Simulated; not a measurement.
# Calculated records

```xyz
5
Lattice="4.774 0.000 0.000 0.000 4.774 0.000 0.000 0.000 4.774" Properties=species:S:1:pos:R:3 pbc="T T T" subject="Ca3SnO (Pm-3m): phonons and vibrational spectra" method="DFT PBEsol, scalar-relativistic, plane waves, PAW; PAW set soft_1" program="unnamed code" settings_of_one_run="cutoff 420 eV, 8×8×8 k-mesh, 2×2×2 q-mesh, Methfessel-Paxton occupations, smearing width 0.2 eV, PAW set soft 1" cost="4 runs, 5 min in all on 4 threads of Arm Neoverse V1, shared host (the runs of this entry)" notes="With no gap, or one that is small against the smearing, the frequencies hang on the k mesh and the smearing, most of all near Kohn anomalies. Spin-orbit coupling is left out, which can matter for the heavy elements here. The PAW files were made for PBE and serve the other functionals too. These are harmonic frequencies at zero temperature: anharmonic shifts, linewidths and thermal expansion are left out." space_group_after_relaxation_within_0p01_a="Pm-3m" volume_per_atom="21.8 Å³" electronic_character="no gap on this mesh" highest_optical_mode_at_the_zone_centre_no_lo_to_term="294 cm⁻¹" lowest_optical_zone_centre_mode="119 cm⁻¹" lowest_mode_on_the_q_mesh_acoustic_modes_at_gamma_apart="74.9 cm⁻¹" highest_frequency_on_the_path_or_at_a_solved_wavevector="389 cm⁻¹" zero_point_energy_per_atom="35.4 meV" heat_capacity_at_300_k="23.0 J/(mol atoms K)" vibrational_entropy_at_300_k="31.1 J/(mol atoms K)" debye_temperature_second_moment="390 K" imaginary_modes_on_the_2x2x2_q_mesh="none"
Ca    0.000    2.387    2.387
Ca    2.387    0.000    2.387
Ca    2.387    2.387    0.000
Sn    0.000    0.000    0.000
O     2.387    2.387    2.387
```

[Logs are printed without paths, hosts, clocks, repeated set-up lines and the standing remarks that a program may print on its own settings, such as how far it seeks lower states.]

[Hosts, paths, dates, database ids (printed as entryN), source tags and the programs' standing remarks are cut or masked in the printed files.]
